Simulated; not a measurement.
# Polarisability and absorbance of two-dimensional SbAs (model structure), part 2 of 2

Wanted: the polarisability per area and the absorbance of a SbAs (model structure) sheet. The structure is a model built here, which may or may not match a known phase.

DFT, PBE, plane-wave PAW, default files, scalar-relativistic, independent-particle optical response without local fields.

So far: The starting structure; Relaxation.

### 3. Ground state and bands

The self-consistent density comes first; it also tells whether there is a gap, which decides the occupations and the need for a Drude term.

This step: DFT, PBE, plane-wave PAW, default files, scalar-relativistic, ground state.

Contents of input.yaml:

```yaml
crystal:
  lattice:
    - [3.8680899683, 0.0, 0.0]
    - [1.9340449841, 3.3498641767, 0.0]
    - [0.0, 0.0, 26.6317184408]
  atoms:
    - { symbol: Sb, position: [0.0, 0.0, 0.3579373131] }
    - { symbol: As, position: [0.3333333333, 0.3333333333, 0.3013329244] }
  periodic: [true, true, false]
kpoints:
  mp_grid: { grid: [8, 8, 1] }
  band_path:
    path:
      - [0.0, 0.0, 0.0]
      - [0.0, -0.5, 0.0]
      - [0.33333333, -0.33333333, 0.0]
      - [0.0, 0.0, 0.0]
    npoints: 20
scf:
  occupations: { method: fermi_dirac, width: 0.05 }
  n_extra_bands: 6
hamiltonian:
  xc: pbe
  pseudopotentials: { kind: paw }
output:
  forces: true
  stress: true
  populations: true
  write_bands: true
  write_density: true
  write_potential: true
  elf: true
  volumetric_format: npy
```

Command:

```
$ dft run input.yaml --threads 4 --pin off --max-ram 8192MiB --backend cpu --events-out ev --progress --plain --runs-dir out
```

Numbers of over 12 decimals in the logs are rounded to 6 here.

The program printed:

```text
[...]
Crystal: 2 atoms, lattice volume = 345.083 Å³
Basis set: ecut = 420 eV, 6809 PW (Γ), exchange–correlation on 54×54×360 points (8 copies of the dense FFT grid, shifted against one another)
Bands: 21, of which v1, the nominal top of the filled ones, is band 15 counted from 1 (14 counted from 0)
Symmetry: 6 space group operations
[...]
k-points: 10 of 64 (time reversal used)
[...]
SCF iter   1: F=—  HF=-11340.540039 eV  |F-HF|=—  |Δ(HF+E_count)|=         —  Δρ=1.26e-3  dr2=5.50e-2  ethr=1.77e-3  ⟨swp⟩=11.7  Hψ=1582  notcnv=0  defer=1
[...]
SCF iter   9: F=-11340.534415 eV  HF=-11340.534415 eV  |F-HF|=5.79e-9  |Δ(HF+E_count)|=   4.92e-8  Δρ=1.33e-6  dr2=9.04e-9  ethr=2.49e-10  ⟨swp⟩=12.5  Hψ=1629  notcnv=0
SCF 1 converged in 9 iterations: F = -11340.534415 eV  dr2 = 9.04e-9
[...]
NSCF: frozen V_eff on 61 k-points
SCF converged after 9 iterations
Free energy (F): -11340.534415 eV
[...]
Internal energy: -11340.534415 eV  (E = F + TS)
E sigma→0 (E₀):  -11340.534415 eV
Entropy (-TS):   -0.000000 eV (-0.000 meV/atom)
Fermi energy:    -4.408533 eV
[...]
--- Forces (eV/Å), atoms counted from 1 ---
  atom   1  Sb     0.00000000     0.00000000    -0.00047950
  atom   2  As    -0.00000000    -0.00000000     0.00046794
  max |Σ_I F_I| component: 1.16e-5 eV/Å
--- 2D stress c σ (N/m, compression-positive) ---
       -0.004651      -0.000000       0.000000
       -0.000000      -0.004651       0.000000
        0.000000       0.000000       0.000000
  P = ½ c Tr σ = -0.0047 N/m
--- Band table (eV; the first three rows and the last of 10) ---
  k-point 0: bands = [... 11 lower, -11.8235, -5.6639, -5.1622, -5.1622, -3.4238, -1.8461, -1.8461, -0.6161, ... 2 higher]
  k-point 1: bands = [... 11 lower, -11.8144, -6.5036, -5.5896, -5.5164, -2.8149, -1.8603, -1.5157, -0.3711, ... 2 higher]
  k-point 2: bands = [... 11 lower, -11.9832, -7.9477, -6.1487, -5.5787, -3.5326, -1.2901, -1.1137, 0.1362, ... 2 higher]
  k-point 9: bands = [... 11 lower, -13.4618, -8.8192, -7.2980, -6.6486, -3.2068, -1.4921, -0.8916, 1.8244, ... 2 higher]
  the weakly bound empty levels are not read free of the cell's end (no_gap_told)
--- Löwdin populations: 2 sites ---
  site symbol       q [e]
     0     Sb     14.7424
     1     As     15.1699
  spilling = 0.002924 (of n_electrons = 30.000000)
```

It took 4.7 s on 4 threads of Intel Xeon Platinum 8488C (Sapphire Rapids), shared host; peak memory 0.82 GiB; 18 s of CPU time.

Read-outs, printed or worked out from the files:

* free energy: -11340.5344 eV
* Fermi energy: -4.409 eV
* gap by band count: 1.577 eV
* electrons: 30
* symmetry operations: 6
* gap on the path: 1.504 eV
* least direct gap on the path: 1.738 eV

There is a gap, 1.50 eV on the path, so no carriers' term is needed.

Electronic bands along the path, in eV, zero at the Fermi level; v1 is the highest filled band, c1 the lowest empty one:

| point | v4 | v3 | v2 | v1 | c1 | c2 | c3 | c4 |
| --- | --- | --- | --- | --- | --- | --- | --- | --- |
| Γ | -7.42 | -1.25 | -0.75 | -0.75 | 0.98 | 2.56 | 2.56 | 3.79 |
| halfway | -7.58 | -3.54 | -1.74 | -1.17 | 0.88 | 3.12 | 3.29 | 4.54 |
| M | -8.87 | -3.85 | -2.39 | -2.17 | 1.05 | 2.18 | 3.35 | 4.98 |
| halfway | -8.94 | -4.08 | -2.95 | -2.16 | 1.55 | 2.64 | 3.04 | 5.44 |
| K | -9.14 | -4.56 | -2.73 | -2.38 | 1.04 | 3.02 | 3.69 | 6.64 |
| halfway | -7.71 | -3.55 | -2.70 | -1.15 | 1.75 | 2.45 | 3.45 | 4.83 |
| Γ | -7.42 | -1.25 | -0.75 | -0.75 | 0.98 | 2.56 | 2.56 | 3.79 |

The electronic bands as a text plot (rows in eV, shown from -8.8 to 4.9 only):

```
    4.7 |+   +++++++++                               ++++++++   +
    4.1 |+++++++++                                       ++++++++
    3.5 |++       ++++++++++++++     +++++++++++++++++++++     ++
    2.9 |   ++++++++++++        +++++++++++++             ++++
    2.4 |++++++         ++++++++++++         ++++++++++++++++++++
    1.8 |    ++                  +++           +++++++++++++++
    1.2 |++++  ++++        ++++++   +++++++++++               +++
    0.7 |          ++++++++
    0.1 |
   -0.5 |*                                                      *
   -1.0 |*************                            ***************
   -1.6 |   **  ***** ****                   *****      **   *
   -2.2 |     **     ************************         **  ***
   -2.8 |       *              *************       ***  **
   -3.3 |        ***                        *******  ***
   -3.9 |           ****************           ******
   -4.5 |                           ***********
   -5.0 |
   -5.6 |
   -6.2 |
   -6.8 |
   -7.3 |***********                                  ***********
   -7.9 |           ****                          ****
   -8.5 |               ****                   ***
         Γ                   M           K                      Γ
```

Valence density in the ca plane at fractional y = 0.333, with atoms of As within 0.2 Å of it. It is the smooth field of the valence electrons, not physical close to the nuclei.

Ten steps, logarithmic in the rise over the least value, from '0' (0 e/Å³) to '9' (27 e/Å³), each cell a mean:
```
00000000000000000000011111100000000000000000
00000000000000000000001111100000000000000000
00000000000000000000011111100000000000000000
00000000000000000001111111000000000000000000
00000000000000000013432110000000000000000000
00000000000000000136873110000000000000000000
00000000000000000138984100000000000000000000
00000000000000000126763110000000000000000000
00000000000000000012322110000000000000000000
00000000000000000001111111000000000000000000
```
Atoms in or near the plane, at fractional coordinates: As at (0.30, 0.33).

ELF in the ca plane at fractional y = 0.333, with atoms of As within 0.2 Å of it. It is the smooth field of the valence electrons, not physical close to the nuclei.

Values, 6 rows by 16 columns, each cell a mean:
```
0.00 0.00 0.00 0.00 0.00 0.02 0.10 0.27 0.39 0.54 0.56 0.14 0.01 0.00 0.00 0.00
0.00 0.00 0.00 0.00 0.00 0.06 0.22 0.38 0.44 0.53 0.49 0.11 0.01 0.00 0.00 0.00
0.00 0.00 0.00 0.00 0.05 0.39 0.73 0.63 0.55 0.32 0.15 0.02 0.00 0.00 0.00 0.00
0.00 0.00 0.00 0.00 0.12 0.64 0.81 0.34 0.44 0.12 0.02 0.00 0.00 0.00 0.00 0.00
0.00 0.00 0.00 0.00 0.10 0.59 0.81 0.43 0.48 0.16 0.03 0.01 0.00 0.00 0.00 0.00
0.00 0.00 0.00 0.00 0.03 0.27 0.63 0.62 0.54 0.40 0.25 0.04 0.00 0.00 0.00 0.00
```
Atoms in or near the plane, at fractional coordinates: As at (0.30, 0.33).

### 4. Spectrum

The spectrum is a sum over vertical transitions between filled and empty bands at the fixed density, so many empty bands are needed.

This step: DFT, PBE, plane-wave PAW, default files, scalar-relativistic, independent-particle optical response without local fields.

input.yaml, the sections that differ from step 3:

```yaml
kpoints:
  mp_grid: { grid: [8, 8, 1] }
scf:
  occupations: { method: fixed }
output:
  optics:
    e_range: [0, 20]
    de: 0.05
    sigma: 0.1
    nscf_kmesh: { grid: [15, 15, 1] }
    bands: { spectra_wanted_up_to: 20 }
# crystal, hamiltonian: as in step 3
```

The program printed:

```text
[...]
Crystal: 2 atoms, lattice volume = 345.083 Å³
Basis set: ecut = 420 eV, 6809 PW (Γ)
Bands: 19, of which v1, the nominal top of the filled ones, is band 15 counted from 1 (14 counted from 0)
Symmetry: 6 space group operations
[...]
k-points: 10 of 64 (time reversal used)
[...]
SCF iter   1: F=—  HF=-11340.539624 eV  |F-HF|=—  |Δ(HF+E_count)|=         —  Δρ=1.18e-3  dr2=5.20e-2  ethr=1.77e-3  ⟨swp⟩=7.4  Hψ=993  notcnv=0  defer=17
[...]
SCF iter  10: F=-11340.534424 eV  HF=-11340.534424 eV  |F-HF|=3.09e-11  |Δ(HF+E_count)|=  3.53e-10  Δρ=3.36e-8  dr2=6.82e-12  ethr=1.00e-12  ⟨swp⟩=17.4  Hψ=1182  notcnv=0
SCF 1 converged in 10 iterations: F = -11340.534424 eV  dr2 = 6.82e-12
[...]
output.optics: what the bands over the 111 summed would add to eps1, eps2 and the energy-loss function is held between a lower and an upper bound (4 Lanczos steps). eps1, eps2 and their loss function (loss_summed_bands) are given on every row as the summed bands alone make them. Along an axis, on a row where the two bounds hold the loss function to about 1 % of the greater of itself and 0.5 % of |1/eps|, its cell (loss_completed) is given, with the completed eps1 and eps2 that it is formed of (a cell that is left empty reads nan in the table and null in the record). The two bounds hold it so along every axis on all 401 rows up to 20.000 eV. [rest of the remark cut]
SCF converged after 10 iterations
Free energy (F): -11340.534424 eV
[...]
Internal energy: -11340.534424 eV  (E = F + TS)
E sigma→0 (E₀):  -11340.534424 eV
Fermi energy:    -5.162244 eV
[...]
--- Band table (eV; the first three rows and the last of 10) ---
  k-point 0: bands = [... 11 lower, -11.8236, -5.6639, -5.1622, -5.1622, -3.4238, -1.8462, -1.8462, -0.6161]
  k-point 1: bands = [... 11 lower, -11.8145, -6.5037, -5.5896, -5.5164, -2.8149, -1.8603 (-1.8603°), -1.5157, -0.3712]
  k-point 2: bands = [... 11 lower, -11.9833, -7.9477, -6.1487, -5.5787, -3.5326, -1.2900 (-1.2900°), -1.1138, 0.1369]
  k-point 9: bands = [... 11 lower, -13.4619, -8.8193, -7.2981, -6.6486, -3.2069, -1.4921, -0.8916, 1.8245]
  ° read free of the cell's end (the report's vacuum.weakly_bound_levels)
```

Run time: 44 s. Hardware: 4 threads; peak memory 1.6 GiB.

Read-outs, printed or worked out from the files:

* static polarisability along x: 5.476 Å
* onset (0.5 % absorbance, or the direct gap if higher): 1.738 eV
* strongest absorbance peak: 3.355 eV
* peak absorbance: 24.19 %
* least direct gap on the mesh: 1.738 eV
* bands summed: 111
* spectra valid up to: 26.78 eV
* program's estimate of the k-sum error in Im epsilon: 0.06 %
* electrons in the f-sum: 15.50

The absorbance of the free sheet, E ∥ x or y has structure finer than the step of the table below, so its rows give means over 0.5 eV, whole bins alone (the curve runs from 0 to 20 eV). Peaks (eV: height): 2.70: 22.5, 3.35: 24.2, 4.25: 14.9.

Table of absorbance of the free sheet, E ∥ x or y by photon energy; means over each step:

| photon energy (eV) | absorbance of the free sheet, E ∥ x or y (%) |
| --- | --- |
| 1.0 | 0 |
| 1.5 | 0.189 |
| 2.0 | 4.40 |
| 2.5 | 12.2 |
| 3.0 | 17.0 |
| 3.5 | 19.0 |
| 4.0 | 11.8 |
| 4.5 | 12.2 |
| 5.0 | 11.5 |
| 5.5 | 6.98 |
| 6.0 | 3.64 |
| 6.5 | 3.29 |
| 7.0 | 4.31 |
| 7.5 | 4.92 |
| 8.0 | 3.58 |
| 8.5 | 2.90 |
| 9.0 | 3.19 |
| 9.5 | 3.89 |
| 10.0 | 3.29 |
| 10.5 | 2.89 |
| 11.0 | 2.41 |
| 11.5 | 1.87 |
| 12.0 | 1.60 |
| 12.5 | 1.43 |
| 13.0 | 1.25 |
| 13.5 | 1.32 |
| 14.0 | 1.44 |
| 14.5 | 1.46 |
| 15.0 | 1.22 |
| 15.5 | 1.15 |
| 16.0 | 0.821 |
| 16.5 | 0.595 |
| 17.0 | 0.579 |
| 17.5 | 0.566 |
| 18.0 | 0.460 |
| 18.5 | 0.454 |
| 19.0 | 0.447 |
| 19.5 | 0.443 |

The Im polarisability per area, E ∥ x or y has structure finer than the step of the table below, so its rows give means over 1 eV, whole bins alone (the curve runs from 0 to 20 eV). Peaks (eV: height): 2.7: 17.3, 3.4: 15.3.

Im polarisability per area, E ∥ x or y against photon energy; means over each step:

| photon energy (eV) | Im polarisability per area, E ∥ x or y (Å) |
| --- | --- |
| 1 | 2.6e-5 |
| 2 | 3.19 |
| 3 | 12.1 |
| 4 | 6.12 |
| 5 | 3.79 |
| 6 | 1.15 |
| 7 | 0.964 |
| 8 | 0.786 |
| 9 | 0.589 |
| 10 | 0.558 |
| 11 | 0.339 |
| 12 | 0.214 |
| 13 | 0.160 |
| 14 | 0.164 |
| 15 | 0.133 |
| 16 | 0.0842 |
| 17 | 0.0543 |
| 18 | 0.0417 |
| 19 | 0.0371 |

Table of Re polarisability per area, E ∥ x or y by photon energy:

| photon energy (eV) | Re polarisability per area, E ∥ x or y (Å) |
| --- | --- |
| 0.0 | 5.48 |
| 0.5 | 5.63 |
| 1.0 | 6.19 |
| 1.5 | 7.72 |
| 2.0 | 10.6 |
| 2.5 | 12.4 |
| 3.0 | 1.07 |
| 3.5 | -4.72 |
| 4.0 | -2.49 |
| 4.5 | -2.97 |
| 5.0 | -3.55 |
| 5.5 | -3.58 |
| 6.0 | -2.20 |
| 6.5 | -1.77 |
| 7.0 | -0.981 |
| 7.5 | -1.27 |
| 8.0 | -1.37 |
| 8.5 | -1.12 |
| 9.0 | -0.741 |
| 9.5 | -0.861 |
| 10.0 | -0.827 |
| 10.5 | -0.930 |
| 11.0 | -0.827 |
| 11.5 | -0.730 |
| 12.0 | -0.667 |
| 12.5 | -0.574 |
| 13.0 | -0.540 |
| 13.5 | -0.456 |
| 14.0 | -0.434 |
| 14.5 | -0.436 |
| 15.0 | -0.406 |
| 15.5 | -0.394 |
| 16.0 | -0.392 |
| 16.5 | -0.338 |
| 17.0 | -0.306 |
| 17.5 | -0.288 |
| 18.0 | -0.264 |
| 18.5 | -0.240 |
| 19.0 | -0.223 |
| 19.5 | -0.207 |
| 20.0 | -0.194 |

### 5. Static response with local fields

A static field by perturbation theory: the induced potential is included, and the Born charges come with it.

This step: DFT, PBE, plane-wave PAW, default files, scalar-relativistic, static field response by perturbation theory with local fields.

input.yaml: that of step 4 with these lines changed.

```diff
@@ -16,8 +16,2 @@
   pseudopotentials: { kind: paw }
-output:
-  optics:
-    e_range: [0, 20]
-    de: 0.05
-    sigma: 0.1
-    nscf_kmesh: { grid: [15, 15, 1] }
-    bands: { spectra_wanted_up_to: 20 }
+dielectric: {}
```

The program printed:

```text
[...]
Crystal: 2 atoms, lattice volume = 345.083 Å³
Basis set: ecut = 420 eV, 6809 PW (Γ), exchange–correlation on 54×54×360 points (8 copies of the dense FFT grid, shifted against one another)
Bands: 19, of which v1, the nominal top of the filled ones, is band 15 counted from 1 (14 counted from 0)
Symmetry: 6 space group operations
k-points: 21 of 64 (irreducible under 2 space group operations, time reversal used)
[...]
SCF iter   1: F=—  HF=-11340.539660 eV  |F-HF|=—  |Δ(HF+E_count)|=         —  Δρ=1.18e-3  dr2=5.19e-2  ethr=1.77e-3  ⟨swp⟩=7.3  Hψ=2112  notcnv=0  defer=37
[...]
SCF iter   9: F=-11340.534415 eV  HF=-11340.534415 eV  |F-HF|=8.69e-10  |Δ(HF+E_count)|=   1.29e-9  Δρ=1.19e-7  dr2=7.00e-11  ethr=1.00e-12  ⟨swp⟩=18.0  Hψ=2633  notcnv=0
SCF 1 converged in 9 iterations: F = -11340.534415 eV  dr2 = 7.00e-11
[...]
DFPT response loops at Γ: preconditioner auto → none (the input reference at scf.mixing.eps_inf says where Resta's filter doesn't serve); β = 0.50; Broyden in place of MSR1
── the response to a field inside a basis, on 14×14×1 k-points: an SCF that follows is theirs, and a resumed run solves both again ──
Bands: 16, of which v1, the nominal top of the filled ones, is band 15 counted from 1 (14 counted from 0)
k-points: 56 of 196 (irreducible under 2 space group operations, time reversal used)
[...]
Eigensolver: Dense (56 Hₖ)
SCF iter   1: F=—  HF=-11340.536174 eV  |F-HF|=—  |Δ(HF+E_count)|=         —  Δρ=6.75e-5  dr2=1.70e-5  ethr=1.00e-1
[...]
SCF iter   5: F=-11340.536173 eV  HF=-11340.536173 eV  |F-HF|=1.42e-9  |Δ(HF+E_count)|=   7.08e-8  Δρ=1.62e-6  dr2=6.64e-9  ethr=6.54e-10
SCF 1 converged in 5 iterations: F = -11340.536173 eV  dr2 = 6.64e-9
[...]
SCF converged after 9 iterations
Free energy (F): -11340.534415 eV
[...]
Internal energy: -11340.534415 eV  (E = F + TS)
E sigma→0 (E₀):  -11340.534415 eV
Fermi energy:    -5.162306 eV
[...]
--- Band table (eV; the first three rows and the last of 21) ---
  k-point 0: bands = [... 11 lower, -11.8236, -5.6640, -5.1623, -5.1623, -3.4239, -1.8462, -1.8462, -0.6162]
  k-point 1: bands = [... 11 lower, -11.8145, -6.5037, -5.5897, -5.5165, -2.8150, -1.8604 (-1.8604°), -1.5158, -0.3711]
  k-point 2: bands = [... 11 lower, -11.9833, -7.9478, -6.1488, -5.5788, -3.5327, -1.2902 (-1.2901°), -1.1139, 0.1362]
  k-point 20: bands = [... 11 lower, -12.9890, -8.4167, -7.7738, -6.1402, -2.8487, -1.9870, -0.7337, 1.5267]
  ° read free of the cell's end (the report's vacuum.weakly_bound_levels)
--- Dielectric response (ions clamped): 3 representative field directions + reference, inside a basis on a mesh of 196 k-points (Σ response iterations 15) ---
  ε∞ (high-frequency dielectric tensor):
        3.375130    -0.000000    -0.000000
       -0.000000     3.375130     0.000000
       -0.000000     0.000000     1.159807
  α∞ (the layer's polarisability for a field applied outside it; Å, Gaussian; ε∞ is over the cell's 26.632 Å):
        5.033576    -0.000000    -0.000000
       -0.000000     5.033576     0.000000
       -0.000000     0.000000     0.338676
  Born effective charges Z* (e; rows j = field, columns β = displacement):
    site 0:
         1.03016   -0.00000   -0.00000
        -0.00000    1.03016   -0.00000
        -0.00000   -0.00000    0.02392
    site 1:
        -1.03016    0.00000    0.00000
         0.00000   -1.03016    0.00000
         0.00000    0.00000   -0.02392
  Z* charge neutrality: 4.296e-3 e pre-enforcement
  solved inside a basis spanned on kpoints, on 14×14×1 k-points, its susceptibility summed on 18×18×1: ε∞ is read to err by 1.3e-2, Z* by 1.9e-2 e (field_mesh: kpoints solves on kpoints); Z* is corrected for what the basis lacks
```

The job ended after 30 s (4 threads; peak memory 1.3 GiB).

Numbers from this step:

* static polarisability along x: 5.034 Å

Polarisability per area with local fields (Å):

```
5.03 0.00 0.00
0.00 5.03 0.00
0.00 0.00 0.34
```

Diagonal elements. Born, by row:

| atom | Z*xx (e) | Z*yy (e) | Z*zz (e) |
| --- | --- | --- | --- |
| Sb1 | 1.03 | 1.03 | 0.024 |
| As2 | -1.03 | -1.03 | -0.024 |

The principal values of the polarisability per area with local fields are 0.34, 5.03 and 5.03 Å.

### 6. Outcome

| Item | Value |
| --- | --- |
| gap on the path | 1.50 eV |
| least direct gap on the path | 1.74 eV |
| static polarisability along x | 5.48 Å |
| onset (0.5 % absorbance, or the direct gap if higher) | 1.74 eV |
| strongest absorbance peak | 3.36 eV |
| peak absorbance | 24.2 % |
| static polarisability along x (static response with local fields) | 5.03 Å |

What this shows: At this level (PBE, independent particles) the SbAs sheet has a static in-plane polarisability of 5.48 Å (5.03 Å with local fields) and absorbs 6.9 % of green light at normal incidence. The gap is indirect (1.50 eV), so absorption without phonons can begin only at the direct gap of 1.74 eV. Lines 0.1 eV wide carry a tail of absorption under the direct gap, past the threshold already at 1.67 eV. In the base run the highest peak of the absorbance is 24.2 % of normally incident light, at 3.36 eV (E ∥ x, up to 20 eV). With local fields and the functional's kernel the static response is 5.03 against 5.48 for independent particles (-8 %). In the base spectrum excitons and phonon-assisted transitions are missing, and so are local fields; PBE gaps are as a rule too small, which pulls the onset down and the polarisability up. In the base run ε includes the program's bounded estimate of what the bands above those summed add. Spin-orbit coupling is left out although heavy atoms are present. In the base run the cell is 26.6 Å high, and the in-plane polarisability is (ε − 1) times that height over 4π; a run in another cell uses its own height. Besides steps told in other documents, this task had 1 step that the program refused or didn't finish; those not told in a step above aren't shown.

[Logs are printed without paths, hosts, clocks, repeated set-up lines and the standing remarks that a program may print on its own settings, such as how far it seeks lower states.]

[Hosts, paths, dates, database ids (printed as entryN), source tags and the programs' standing remarks are cut or masked in the printed files.]
